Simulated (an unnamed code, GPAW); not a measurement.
# Energy-loss spectra of Ca3SiS (model structure) at finite momentum

Wanted: the plasmon energy of Ca3SiS (model structure) and how it moves with q. The cell was made here by substitution or stacking, whether or not such a phase is known. It was built so: All Ge replaced by Si and O replaced by S in the Pm-3m structure of Ca3GeO. The cell is first relaxed with the unnamed code.

Method: DFT, PBE, plane-wave PAW (GPAW data sets), scalar-relativistic, RPA, finite momentum transfer, in GPAW 26.7.0.

This is a report of a sequence of runs, with most program output left out.

### 1. Set-up

The structure is cubic, space group Pm-3m (No. 221). Conventional cell: a = 4.907 Å, b = 4.907 Å, c = 4.907 Å, α = 90.00°, β = 90.00°, γ = 90.00°. Ca has 2 S at 2.45 Å and 4 Si at 3.47 Å and 8 Ca at 3.47 Å nearest. Nearest to S lie 6 Ca at 2.45 Å. Nearest to Si lie 12 Ca at 3.47 Å. All Ge replaced by Si and O replaced by S in the Pm-3m structure of Ca3GeO. Farther neighbours and most contacts between anions are not listed.

### 2. Relaxation

Spectra hang on bond lengths, so the cell is first brought to its minimum.

This step: DFT, PBE, plane-wave PAW, default files, scalar-relativistic, relaxation (unnamed code).

File input.yaml:

```yaml
crystal:
  lattice:
    - [4.90678992, 0.0, 0.0]
    - [0.0, 4.90678992, 0.0]
    - [0.0, 0.0, 4.90678992]
  atoms:
    - { symbol: Ca, position: [0.5, 0.0, 0.5] }
    - { symbol: Ca, position: [0.0, 0.5, 0.5] }
    - { symbol: Ca, position: [0.5, 0.5, 0.0] }
    - { symbol: S, position: [0.5, 0.5, 0.5] }
    - { symbol: Si, position: [0.0, 0.0, 0.0] }
kpoints:
  mp_grid: { grid: [5, 5, 5] }
scf:
  occupations: { method: fermi_dirac, width: 0.05 }
hamiltonian:
  xc: pbe
output:
  forces: true
  stress: true
  write_density: true
  write_potential: true
  elf: true
  volumetric_format: npy
relax:
  f_tol: 0.02
  max_steps: 50
  cell: {}
```

On the command line:

```sh
$ dft run input.yaml --threads 1 --pin off --max-ram 4096MiB --backend cpu --events-out ev --progress --plain --runs-dir out
```

Run time: 23 s. Hardware: 1 thread of Intel Xeon Platinum 8488C (Sapphire Rapids), shared host; peak memory 0.45 GiB.

Step by step:

```tsv
step	energy less that of the first step (eV)	largest force component (eV/Å)	pressure (GPa)	volume (Å³)
1	0.0000	0.0000	11.70	118.14
2	-0.7275	0.0000	2.23	136.27
3	-0.7702	0.0000	0.52	141.38
4	-0.7729	0.0000	0.04	142.99
5*	-0.7757	0.0000	0.06	142.99
6	-0.7757	0.0000	0.00	143.20
7*	-0.7757	0.0000	0.00	143.20
```

Relaxation steps marked * repeat the geometry before them on a plane-wave basis chosen anew for their cell, so energy and pressure can jump there.

The run keeps the 48 symmetry operations that it works with, so distortions that break them were not tested.

```tsv
conventional cell, symmetrised	before	after	change
a (Å)	4.907	5.232	+6.6 %
b (Å)	4.907	5.232	+6.6 %
c (Å)	4.907	5.232	+6.6 %
volume (Å³/atom)	23.63	28.64	+21.2 %
```

The relaxed structure:

```
Ca S Si
1.0
     5.23178    0.00000    0.00000
     0.00000    5.23178    0.00000
     0.00000    0.00000    5.23178
Ca S Si
3 1 1
Cartesian
  2.6159 0.0000 2.6159
  0.0000 2.6159 2.6159
  2.6159 2.6159 0.0000
  2.6159 2.6159 2.6159
  0.0000 0.0000 0.0000
```

The relaxation ends with a pressure of 0.00 GPa.

### 3. Ground state

First the ground state: is it a metal or has it a gap?

This step: DFT, PBE, plane-wave PAW (GPAW data sets), scalar-relativistic, ground state (GPAW 26.7.0).

File gs.py:

```python
from ase import Atoms
from ase.dft.bandgap import bandgap
from gpaw import GPAW, PW, FermiDirac

atoms = Atoms(['Ca', 'Ca', 'Ca', 'S', 'Si'],
              cell=[[5.231778931200, 0.000000000000, 0.000000000000],
                    [0.000000000000, 5.231778931200, 0.000000000000],
                    [0.000000000000, 0.000000000000, 5.231778931200]],
              scaled_positions=[[0.500000000000, 0.000000000000, 0.500000000000],
                                [1.000000000000, 0.500000000000, 0.500000000000],
                                [0.500000000000, 0.500000000000, 0.000000000000],
                                [0.500000000000, 0.500000000000, 0.500000000000],
                                [0.000000000000, 1.000000000000, 1.000000000000]],
              pbc=[True, True, True])
atoms.calc = GPAW(mode=PW(450), xc='PBE', kpts={'size': (5, 5, 5), 'gamma': True},
                  occupations=FermiDirac(0.05), maxiter=150, txt='gs.txt')
print('energy (eV)', atoms.get_potential_energy())
print('Fermi level (eV)', atoms.calc.get_fermi_level())
print('valence electrons', atoms.calc.get_number_of_electrons())
print('gap (eV)', bandgap(atoms.calc, output=None)[0])
print('direct gap (eV)', bandgap(atoms.calc, direct=True, output=None)[0])
atoms.calc.write('gs.gpw')
```

On the command line:

```sh
$ OMP_NUM_THREADS=1 python gs.py
```

This step gave:

* energy: -19.64 eV
* Fermi energy: 5.045 eV
* gap on the k-mesh: 0.1578 eV
* direct gap on the mesh: 0.1578 eV
* electrons: 40

There is a gap, 0.16 eV on this mesh (points off the mesh can give less).

### 4. Bands for the response

The response needs many more empty bands than the density does.

This step: DFT, PBE, plane-wave PAW (GPAW data sets), scalar-relativistic, bands at fixed density (GPAW 26.7.0).

File nscf.py:

```python
from ase.dft.bandgap import bandgap
from gpaw import GPAW, FermiDirac

calc = GPAW('gs.gpw').fixed_density(kpts={'size': (6, 6, 6), 'gamma': True}, nbands=73, convergence={'bands': 67},
                                    occupations=FermiDirac(0.001), txt='nscf.txt')
print('gap (eV)', bandgap(calc, output=None)[0])
print('direct gap (eV)', bandgap(calc, direct=True, output=None)[0])
print('top band over the Fermi level (eV)', min(calc.get_eigenvalues(kpt=k)[66] for k in range(len(calc.get_ibz_k_points()))) - calc.get_fermi_level())
calc.write('full.gpw', mode='all')
```

On the command line:

```sh
$ OMP_NUM_THREADS=1 python nscf.py
```

Numbers from this step:

| Item | Value |
| --- | --- |
| gap on the k-mesh | 0.1535 eV |
| direct gap on the mesh | 0.1535 eV |

### 5. Loss at finite momentum

At finite momentum transfer the loss function −Im 1/ε shows plasmons and single-particle transitions.

This step: DFT, PBE, plane-wave PAW (GPAW data sets), scalar-relativistic, RPA, finite momentum transfer (GPAW 26.7.0).

File eels.py:

```python
import numpy as np
from gpaw.response.df import DielectricFunction

df = DielectricFunction('full.gpw', frequencies={'type': 'nonlinear', 'domega0': 0.03, 'omega2': 8},
                        ecut=30,
                        eta=0.2,
                        nbands=67,
                        txt='df.txt')
for i, q_c in enumerate([[0.0000000000, 0.0000000000, 0.1666666667], [0.0000000000, 0.0000000000, 0.3333333333], [0.0000000000, 0.0000000000, 0.5000000000]]):
    df.get_eels_spectrum(xc='RPA', q_c=np.array(q_c), filename=f'eels_{i}.csv')
```

On the command line:

```sh
$ OMP_NUM_THREADS=1 python eels.py
```

This step gave:

```
centre of weight of the strongest loss peak in the window : 12.39 eV
```

The momentum lies along (0.00, 0.00, 1.00); shown as far as the bands summed reach, 17 eV; sum at mesh points, not converged in k. The loss function −Im 1/ε(q,E) by energy loss; read off at these points:

```tsv
energy loss (eV)	q = 0.20 Å⁻¹	q = 0.40 Å⁻¹	q = 0.60 Å⁻¹
0.00	0	0	0
0.50	0.0108	0.00569	0.00441
1.00	0.0289	0.0229	0.0182
1.50	0.0411	0.0397	0.0369
2.00	0.0666	0.0551	0.0648
2.50	0.0804	0.0715	0.0765
3.00	0.112	0.101	0.0978
3.50	0.141	0.133	0.126
4.00	0.190	0.162	0.143
4.50	0.245	0.189	0.152
5.00	0.238	0.222	0.177
5.50	0.310	0.273	0.247
6.00	0.458	0.423	0.393
6.50	0.523	0.520	0.426
7.00	0.509	0.449	0.427
7.50	0.425	0.487	0.451
8.00	0.412	0.479	0.486
8.50	0.498	0.525	0.504
9.00	0.549	0.587	0.544
9.50	0.732	0.758	0.644
10.00	0.853	0.761	0.833
10.50	0.869	0.744	0.737
11.00	0.928	0.903	0.873
11.50	1.26	1.43	1.15
12.00	2.00	1.60	1.08
12.34	2.37	1.60	1.31
12.50	2.23	1.72	1.45
12.59	2.08	1.78	1.42
13.00	1.55	1.30	1.07
13.50	1.19	1.25	1.21
14.00	1.06	1.12	0.906
14.50	0.929	0.885	0.819
15.00	0.669	0.672	0.626
15.50	0.624	0.644	0.648
16.00	0.495	0.545	0.641
16.50	0.429	0.487	0.574
```

The loss function −Im 1/ε(q,E) (q = 0.20 Å⁻¹) has its highest peak at 12.3 eV.

### 6. Outcome

* centre of weight of the strongest loss peak in the window (loss at finite momentum, q = 0.20 per Å): 12.4 eV

What this shows: At q = 0.20 Å⁻¹ the loss function has distinct maxima near 6.4 eV and 12.3 eV. Loss at finite momentum: the centre of weight of the main loss peak, taken over the points above half height, moves from 12.4 eV at q = 0.20 Å⁻¹ to 12.5 eV at 0.60 Å⁻¹. Heights and fine structure depend on the k-mesh and the broadening typed. The window ends at 17 eV, and stronger loss can lie above it. Excitons are missing, and the PBE gap shifts the onset of loss.

[Machine, clock and banner lines and Python warnings are left out of the logs.]

[Logs are printed without paths, hosts, clocks, repeated set-up lines and the standing remarks that a program may print on its own settings, such as how far it seeks lower states.]

[Hosts, paths, dates, database ids (printed as entryN), source tags and the programs' standing remarks are cut or masked in the printed files.]
